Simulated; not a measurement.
# FeAgO2: which magnetic order is lowest, part 2 of 2

Wanted: the moments of FeAgO2 and the energy of each order that was tried.

Plane-wave spin-polarised DFT; first run at PBE with U = 4.5 eV on Fe d; each input names its own settings.

So far, largest site moment (μB): step 2 (start 1: ferro +) 3.94; step 3 (run 2 (antiferro q=(1/2,1/2,1/2) +−)) 3.94.

In doubt: couplings from runs with rigid moments are approximate, which bears on exchange couplings and what follows from them.

## (4) Start 3: antiferro q=(0,0,1/2) +−

Level of this step: PBE with U = 4.5 eV on Fe d; plane-wave spin-polarised DFT, collinear, PAW, self-consistent single point; PAW set soft_1.

The density is converged from the given moments; the state reached depends on that start.

The shells start from the occupation matrices of the lowest run so far, in the hope that the orders share one orbital state.

The cell is doubled to 8 atoms to hold this order.

This run holds the same structure in another cell (a 12.881 → 6.440 Å, b 12.517 → 6.440 Å, c 12.517 → 12.881 Å, α 13.9 → 27.3°, β 13.6 → 27.3°, γ 13.6 → 27.3°).

input.yaml reads:

```yaml
crystal:
  lattice:
    - [1.51955, 0.8773126015, 6.1966666667]
    - [-1.51955, 0.8773126015, 6.1966666667]
    - [0.0, -3.5092504062, 12.3933333334]
  atoms:
    - { symbol: Fe, position: [0.5, 0.5, 0.25], spin: 4.0 }
    - { symbol: Fe, position: [0.5, 0.5, 0.75], spin: -4.0 }
    - { symbol: Ag, position: [0.0, 0.0, 0.0] }
    - { symbol: Ag, position: [0.0, 0.0, 0.5] }
    - { symbol: O, position: [0.1112, 0.1112, 0.0556] }
    - { symbol: O, position: [0.1112, 0.1112, 0.5556] }
    - { symbol: O, position: [0.8888, 0.8888, 0.4444] }
    - { symbol: O, position: [0.8888, 0.8888, 0.9444] }
magnetization:
  spin_polarized: true
kpoints:
  mp_grid: { grid: [10, 10, 5] }
hamiltonian:
  xc: pbe
  hubbard:
    occupation_matrices:
      a0_more:
        matrix:
          - [0.9976, 0.0, 0.0, 0.0, 0.0]
          - [0.0, 0.9958, 0.0, 0.0, -0.002]
          - [0.0, 0.0, 0.9958, -0.002, 0.0]
          - [0.0, 0.0, -0.002, 0.9961, 0.0]
          - [0.0, -0.002, 0.0, 0.0, 0.9961]
      a0_less:
        matrix:
          - [0.0624, 0.0, 0.0, 0.0, 0.0]
          - [0.0, 0.2215, 0.0, 0.0, 0.1145]
          - [0.0, 0.0, 0.2215, 0.1145, 0.0]
          - [0.0, 0.0, 0.1145, 0.1746, 0.0]
          - [0.0, 0.1145, 0.0, 0.0, 0.1746]
    sites:
      - { site: 0, l: d, u_eff: 4.5, starting_ns: [{ spin: up, occupation_matrix: a0_more }, { spin: down, occupation_matrix: a0_less }] }
      - { site: 1, l: d, u_eff: 4.5, starting_ns: [{ spin: up, occupation_matrix: a0_less }, { spin: down, occupation_matrix: a0_more }] }
    projectors: ortho-atomic
  pseudopotentials: { kind: paw, paw: { folder: soft_1 } }
scf:
  occupations: { method: fermi_dirac, width: 0.05 }
  lower_state_search: "off"
checkpoint:
  write: ground.run
  compress: false
  write_wavefunctions: false
  write_every: 100000
```

Command:

```
$ dft run input.yaml --threads 4 --pin off --max-ram 8192MiB --backend cpu --events-out ev --progress --plain --runs-dir out
```

Numbers of over 12 decimals in the logs are rounded to 6 here.

Log:

```text
[...]
Crystal: 8 atoms, lattice volume = 99.131 Å³
Basis set: ecut = 420 eV, 1917 PW (Γ), FFT grids on a1−a2, a2, −a1−a2+a3
Bands: 62, of which v1, the nominal top of the filled ones, is band 47 counted from 1 (46 counted from 0)
Symmetry: 4 space group operations
[...]
k-points: 141 of 500
[...]
Starting moments: Σ|m| = 8 μB on 2 of 8 sites
[...]
Free energy (F): -26404.946907 eV
[...]
Internal energy: -26404.946906 eV  (E = F + TS)
E sigma→0 (E₀):  -26404.946907 eV
Entropy (-TS):   -0.000000 eV (-0.000 meV/atom)
Fermi energy:    12.262040 eV
[...]
--- Specified on-site occupations, and those of the state reported ---
  electrons in the specified blocks: 11.6720 specified, 11.6853 found
[...]
Occupation matrices written to <dir>
[key lines of the parts left out:]
SCF converged after 14 iterations
Magnetization: 0.0000 μB (47.0000 up, 47.0000 down)
```

Wall time 30 s (4 threads of Arm Neoverse N1, shared host); peak memory 1.4 GiB.

Site moment by atom:

| atom | site moment (μB) |
| --- | --- |
| Fe1 | 3.92 |
| Fe2 | -3.92 |
| Ag3 | 0.00 |
| Ag4 | 0.00 |
| O5 | 0.09 |
| O6 | -0.09 |
| O7 | 0.09 |
| O8 | -0.09 |

The run ends antiferromagnetic, with moments up to 3.92 μB, 6.77 meV an atom below the first run in free energy.

## (5) Run 4 (antiferro q=(0,1/2,1/2) +−)

To compare like with like, the orbital state of the lowest run so far is carried over.

The cell is doubled to 8 atoms to hold this order.

This run holds the same structure in another cell (b 6.440 → 12.881 Å, c 12.881 → 12.517 Å, α 27.3 → 13.6°, β 27.3 → 23.9°).

input.yaml reads:

```yaml
crystal:
  lattice:
    - [1.51955, 0.8773126015, 6.1966666667]
    - [-3.0391, 1.754625203, 12.3933333334]
    - [-1.51955, -0.8773126016, 12.3933333334]
  atoms:
    - { symbol: Fe, position: [0.5, 0.0, 0.5], spin: 4.0 }
    - { symbol: Fe, position: [0.5, 0.5, 0.5], spin: -4.0 }
    - { symbol: Ag, position: [0.0, 0.0, 0.0] }
    - { symbol: Ag, position: [0.0, 0.5, 0.0] }
    - { symbol: O, position: [0.1112, 0.0, 0.1112] }
    - { symbol: O, position: [0.1112, 0.5, 0.1112] }
    - { symbol: O, position: [0.8888, 0.0, 0.8888] }
    - { symbol: O, position: [0.8888, 0.5, 0.8888] }
magnetization:
  spin_polarized: true
kpoints:
  mp_grid: { grid: [10, 5, 10] }
hamiltonian:
  xc: pbe
  hubbard:
    occupation_matrices:
      a0_more:
        matrix:
          - [0.9973, 0.0, 0.0004, 0.0001, 0.0]
          - [0.0, 0.9936, 0.0, 0.0, -0.0024]
          - [0.0004, 0.0, 0.9946, -0.0024, 0.0]
          - [0.0001, 0.0, -0.0024, 0.9959, 0.0]
          - [0.0, -0.0024, 0.0, 0.0, 0.9959]
      a0_less:
        matrix:
          - [0.0682, 0.0, -0.0037, 0.0031, 0.0]
          - [0.0, 0.234, 0.0, 0.0, 0.11]
          - [-0.0037, 0.0, 0.2164, 0.1098, 0.0]
          - [0.0031, 0.0, 0.1098, 0.1703, 0.0]
          - [0.0, 0.11, 0.0, 0.0, 0.1765]
    sites:
      - { site: 0, l: d, u_eff: 4.5, starting_ns: [{ spin: up, occupation_matrix: a0_more }, { spin: down, occupation_matrix: a0_less }] }
      - { site: 1, l: d, u_eff: 4.5, starting_ns: [{ spin: up, occupation_matrix: a0_less }, { spin: down, occupation_matrix: a0_more }] }
    projectors: ortho-atomic
  pseudopotentials: { kind: paw, paw: { folder: soft_1 } }
scf:
  occupations: { method: fermi_dirac, width: 0.05 }
  lower_state_search: "off"
checkpoint:
  write: ground.run
  compress: false
  write_wavefunctions: false
  write_every: 100000
```

Log:

```text
Warning: crystal.symmetry: narrowed to the stabiliser of the occupation matrices — unitary ops 4 → 2, anti-unitary 4 → 2; lowered by the specified shells (site 0, l: d), (site 1, l: d); largest admitted image defect 4.4e-16, smallest excluded 1.3e-2 — at a splitting's scale: the group the occupation matrices' own texture admits
[...]
Crystal: 8 atoms, lattice volume = 99.131 Å³
[...]
Free energy (F): -26404.950713 eV
[...]
Internal energy: -26404.950713 eV  (E = F + TS)
E sigma→0 (E₀):  -26404.950713 eV
Entropy (-TS):   -0.000000 eV (-0.000 meV/atom)
Fermi energy:    12.310731 eV
[...]
--- Specified on-site occupations, and those of the state reported ---
  electrons in the specified blocks: 11.6854 specified, 11.6861 found
[...]
Occupation matrices written to <dir>
[key lines of the parts left out:]
SCF converged after 14 iterations
Magnetization: 0.0000 μB (47.0000 up, 47.0000 down)
```

Elapsed: 59 s, on 4 threads; peak memory 2.2 GiB.

The run ends antiferromagnetic, with moments up to 3.92 μB, 7.24 meV an atom below the first run in free energy.

## (6) Run 5 (antiferro q=(0,0,1/2) +−)

The same order again, its shells started from the orbital state of the lowest run.

input.yaml reads:

```yaml
crystal:
  lattice:
    - [1.51955, 0.8773126015, 6.1966666667]
    - [-1.51955, 0.8773126015, 6.1966666667]
    - [0.0, -3.5092504062, 12.3933333334]
  atoms:
    - { symbol: Fe, position: [0.5, 0.5, 0.25], spin: 4.0 }
    - { symbol: Fe, position: [0.5, 0.5, 0.75], spin: -4.0 }
    - { symbol: Ag, position: [0.0, 0.0, 0.0] }
    - { symbol: Ag, position: [0.0, 0.0, 0.5] }
    - { symbol: O, position: [0.1112, 0.1112, 0.0556] }
    - { symbol: O, position: [0.1112, 0.1112, 0.5556] }
    - { symbol: O, position: [0.8888, 0.8888, 0.4444] }
    - { symbol: O, position: [0.8888, 0.8888, 0.9444] }
magnetization:
  spin_polarized: true
kpoints:
  mp_grid: { grid: [10, 10, 5] }
hamiltonian:
  xc: pbe
  hubbard:
    occupation_matrices:
      a0_more:
        matrix:
          - [0.9973, -0.0004, -0.0002, 0.0, -0.0001]
          - [-0.0004, 0.9943, 0.0005, 0.0, -0.0025]
          - [-0.0002, 0.0005, 0.9938, -0.0025, 0.0]
          - [0.0, 0.0, -0.0025, 0.9959, -0.0001]
          - [-0.0001, -0.0025, 0.0, -0.0001, 0.9958]
      a0_less:
        matrix:
          - [0.0682, 0.0028, 0.0016, -0.0015, -0.0025]
          - [0.0028, 0.2204, -0.0079, -0.0002, 0.1098]
          - [0.0016, -0.0079, 0.2295, 0.11, -0.0002]
          - [-0.0015, -0.0002, 0.11, 0.1755, -0.0029]
          - [-0.0025, 0.1098, -0.0002, -0.0029, 0.1722]
    sites:
      - { site: 0, l: d, u_eff: 4.5, starting_ns: [{ spin: up, occupation_matrix: a0_more }, { spin: down, occupation_matrix: a0_less }] }
      - { site: 1, l: d, u_eff: 4.5, starting_ns: [{ spin: up, occupation_matrix: a0_less }, { spin: down, occupation_matrix: a0_more }] }
    projectors: ortho-atomic
  pseudopotentials: { kind: paw, paw: { folder: soft_1 } }
scf:
  occupations: { method: fermi_dirac, width: 0.05 }
  lower_state_search: "off"
checkpoint:
  write: ground.run
  compress: false
  write_wavefunctions: false
  write_every: 100000
```

Log:

```text
[...]
Crystal: 8 atoms, lattice volume = 99.131 Å³
Basis set: ecut = 420 eV, 1917 PW (Γ), FFT grids on a1−a2, a2, −a1−a2+a3
Bands: 62, of which v1, the nominal top of the filled ones, is band 47 counted from 1 (46 counted from 0)
Symmetry: 2 space group operations
k-points: 252 of 500
[...]
Starting moments: Σ|m| = 8 μB on 2 of 8 sites
[...]
Free energy (F): -26404.946907 eV
[...]
Internal energy: -26404.946906 eV  (E = F + TS)
E sigma→0 (E₀):  -26404.946907 eV
Entropy (-TS):   -0.000000 eV (-0.000 meV/atom)
Fermi energy:    12.262041 eV
[...]
--- Specified on-site occupations, and those of the state reported ---
  electrons in the specified blocks: 11.6858 specified, 11.6853 found
[...]
Occupation matrices written to <dir>
[key lines of the parts left out:]
SCF converged after 14 iterations
Magnetization: 0.0000 μB (47.0000 up, 47.0000 down)
```

Elapsed: 56 s, on 4 threads; peak memory 2.2 GiB; 3.7 min of CPU time.

The run ends antiferromagnetic, with moments up to 3.92 μB, 6.77 meV an atom below the first run in free energy.

It ends on the same state as the earlier run of this order.

## (7) Order 6, typed as antiferro q=(1/2,1/2,1/2) +−

The same order again, its shells started from the orbital state of the lowest run.

input.yaml, the sections that differ from step 6:

```yaml
crystal:
  lattice:
    - [3.0391, 1.754625203, 12.3933333334]
    - [0.0, 1.754625203, 12.3933333334]
    - [1.51955, -0.8773126016, 12.3933333334]
  atoms:
    - { symbol: Fe, position: [0.75, 0.5, 0.5], spin: 4.0 }
    - { symbol: Fe, position: [0.25, 0.5, 0.5], spin: -4.0 }
    - { symbol: Ag, position: [0.0, 0.0, 0.0] }
    - { symbol: Ag, position: [0.5, 0.0, 0.0] }
    - { symbol: O, position: [0.9444, 0.1112, 0.1112] }
    - { symbol: O, position: [0.4444, 0.1112, 0.1112] }
    - { symbol: O, position: [0.5556, 0.8888, 0.8888] }
    - { symbol: O, position: [0.0556, 0.8888, 0.8888] }
kpoints:
  mp_grid: { grid: [5, 10, 10] }
# magnetization, hamiltonian, scf, checkpoint: as in step 6
```

Log:

```text
[...]
Crystal: 8 atoms, lattice volume = 99.131 Å³
Basis set: ecut = 420 eV, 1931 PW (Γ), FFT grids on a1−a3, a2−a3, a3
Bands: 62, of which v1, the nominal top of the filled ones, is band 47 counted from 1 (46 counted from 0)
Symmetry: 2 space group operations
k-points: 252 of 500
[...]
Starting moments: Σ|m| = 8 μB on 2 of 8 sites
[...]
Free energy (F): -26404.907651 eV
[...]
Internal energy: -26404.907651 eV  (E = F + TS)
E sigma→0 (E₀):  -26404.907651 eV
Entropy (-TS):   -0.000000 eV (-0.000 meV/atom)
Fermi energy:    12.218706 eV
[...]
--- Specified on-site occupations, and those of the state reported ---
  electrons in the specified blocks: 11.6858 specified, 11.6720 found
[...]
Occupation matrices written to <dir>
[key lines of the parts left out:]
SCF converged after 15 iterations
Magnetization: 0.0000 μB (47.0000 up, 47.0000 down)
```

It took 66 s on 4 threads; peak memory 2.2 GiB; 4.4 min of CPU time.

The run ends antiferromagnetic, with moments up to 3.94 μB, 1.86 meV an atom below the first run in free energy.

It ends on the same state as the earlier run of this order.

## (8) Run 7 (ferro +)

An open shell under U can end in several orbital states, so this order is run again from the occupation matrices of the lowest run so far.

input.yaml reads:

```yaml
crystal:
  lattice:
    - [1.51955, 0.8773126015, 6.1966666667]
    - [-1.51955, 0.8773126015, 6.1966666667]
    - [0.0, -1.7546252031, 6.1966666667]
  atoms:
    - { symbol: Fe, position: [0.5, 0.5, 0.5], spin: 4.0 }
    - { symbol: Ag, position: [0.0, 0.0, 0.0] }
    - { symbol: O, position: [0.1112, 0.1112, 0.1112] }
    - { symbol: O, position: [0.8888, 0.8888, 0.8888] }
magnetization:
  spin_polarized: true
kpoints:
  mp_grid: { grid: [10, 10, 10] }
hamiltonian:
  xc: pbe
  hubbard:
    occupation_matrices:
      a0_more:
        matrix:
          - [0.9973, -0.0004, -0.0002, 0.0, -0.0001]
          - [-0.0004, 0.9943, 0.0005, 0.0, -0.0025]
          - [-0.0002, 0.0005, 0.9938, -0.0025, 0.0]
          - [0.0, 0.0, -0.0025, 0.9959, -0.0001]
          - [-0.0001, -0.0025, 0.0, -0.0001, 0.9958]
      a0_less:
        matrix:
          - [0.0682, 0.0028, 0.0016, -0.0015, -0.0025]
          - [0.0028, 0.2204, -0.0079, -0.0002, 0.1098]
          - [0.0016, -0.0079, 0.2295, 0.11, -0.0002]
          - [-0.0015, -0.0002, 0.11, 0.1755, -0.0029]
          - [-0.0025, 0.1098, -0.0002, -0.0029, 0.1722]
    sites:
      - { site: 0, l: d, u_eff: 4.5, starting_ns: [{ spin: up, occupation_matrix: a0_more }, { spin: down, occupation_matrix: a0_less }] }
    projectors: ortho-atomic
  pseudopotentials: { kind: paw, paw: { folder: soft_1 } }
scf:
  occupations: { method: fermi_dirac, width: 0.05 }
  lower_state_search: "off"
checkpoint:
  write: ground.run
  compress: false
  write_wavefunctions: false
  write_every: 100000
```

Log:

```text
[...]
Crystal: 4 atoms, lattice volume = 49.565 Å³
Basis set: ecut = 420 eV, 951 PW (Γ), FFT grids on a1−a3, a2−a3, a3
Bands: 31, of which v1, the nominal top of the filled ones, is band 24 counted from 1 (23 counted from 0)
Symmetry: 2 space group operations
k-points: 504 of 1000
[...]
Starting moments: Σ|m| = 4 μB on 1 of 4 sites
[...]
Free energy (F): -13202.446393 eV
[...]
Internal energy: -13202.446392 eV  (E = F + TS)
E sigma→0 (E₀):  -13202.446393 eV
Entropy (-TS):   -0.000001 eV (-0.000 meV/atom)
Fermi energy:    12.269474 eV
[...]
--- Specified on-site occupations, and those of the state reported ---
  electrons in the specified blocks: 5.8429 specified, 5.8343 found
[...]
Occupation matrices written to <dir>
[key lines of the parts left out:]
SCF converged after 15 iterations
Magnetization: 5.0000 μB (26.0000 up, 21.0000 down)
```

It took 57 s on 4 threads; peak memory 1.4 GiB; 3.4 min of CPU time.

The run ends ferromagnetic, with moments up to 3.94 μB.

It ends on the same state as the earlier run of this order.

## (9) Energies of the orders

Lowest of the starts tried; no proof of the ground state. Ranking, by row:

| typed order | final state | order kept | energy over the lowest (meV an atom) | energy (meV a magnetic atom) | largest moment (μB) | net moment (μB a cell) | atoms |
| --- | --- | --- | --- | --- | --- | --- | --- |
| antiferro q=(0,1/2,1/2) +- | antiferromagnetic | yes | 0 | 0 | 3.918 | 0 | 8 |
| antiferro q=(0,0,1/2) +- | antiferromagnetic | yes | 0.476 | 1.903 | 3.919 | 0 | 8 |
| antiferro q=(1/2,1/2,1/2) +- | antiferromagnetic | yes | 5.383 | 21.53 | 3.939 | 0 | 8 |
| ferro + | ferromagnetic | yes | 7.241 | 28.96 | 3.942 | 5 | 4 |

## (10) Do the couplings give these energies?

Couplings from a run on the lowest state (rigid moments), the nearest shells, then any above a tenth of the largest J:

| pair | distance (Å) | mean J (meV) | range within the shell (meV) |
| --- | --- | --- | --- |
| Fe–Fe | 3.04 | -8.14 | 0.045 |
| Fe–Fe | 5.26 | -0.779 | 0 |
| Fe–Fe | 6.08 | -1.35 | 0.030 |
| Fe–Fe | 6.44 | -0.363 | 0.0094 |
| Fe–Fe | 7.12 | -0.0808 | 0.0067 |
| Fe–Fe | 7.74 | -0.122 | 0.017 |
| Fe–Fe | 8.04 | -0.0328 | 0.024 |
| Fe–Fe | 8.86 | -0.0774 | 0 |

With E = −Σ J e·e over ordered pairs, summed pair by pair out to 11.16 Å, the orders cost (meV a magnetic atom):

| typed order | self-consistent | from the couplings |
| --- | --- | --- |
| antiferro q=(0,1/2,1/2) +- | 0.0 | 0.0 |
| antiferro q=(0,0,1/2) +- | 1.9 | 1.6 |
| antiferro q=(1/2,1/2,1/2) +- | 21.5 | 66.9 |
| ferro + | 29.0 | 78.4 |

## (11) Results

* lowest state found: antiferromagnetic (typed antiferro q=(0,1/2,1/2) +−)
* largest site moment in that state: 3.92 μB
* net moment a cell in that state: 0 μB
* next state: antiferromagnetic, 1.90 meV a magnetic atom higher

In words: Of the runs that finished, the antiferromagnetic state from the start «antiferro q=(0,1/2,1/2) +−» lies lowest, with moments up to 3.92 μB, 1.9 meV a magnetic atom below the next, another antiferromagnetic state. The two lowest states lie so close that the mesh, the functional or spin–orbit coupling could swap them. The moments on Fe change by no more than 1 % between the orders, so they keep their size. A coupling run on the lowest state with moments reads a negative rotation (-26 meV a cell at q = (0.00, 0.29, 0.00) of its cell, a point of a coarse mesh), so another order, collinear or not, may lie lower; for orders in the ranking the self-consistent energies outweigh this reading. The couplings rank the orders as the self-consistent runs do, but miss their sizes by more than the largest.

What this leaves open: Only 4 distinct collinear end states were compared; further patterns, canted and longer-period orders are not in the ranking. The cell is a database entry; whether it is the phase that this substance takes at low temperature was not checked, so the results belong to this structure alone. The program's own search for lower states was off in the run that this rests on.

[Logs and program files are shortened in this print: banners, set-up blocks, solver, clock and traceback lines can be left out without a mark of their own.]

[Logs are printed without paths, hosts, clocks, repeated set-up lines and the standing remarks that a program may print on its own settings, such as how far it seeks lower states.]

[Hosts, paths, dates, database ids (printed as entryN), source tags and the programs' standing remarks are cut or masked in the printed files.]

[Where a cell is said to come from a database of computed structures, the database is the Materials Project.]
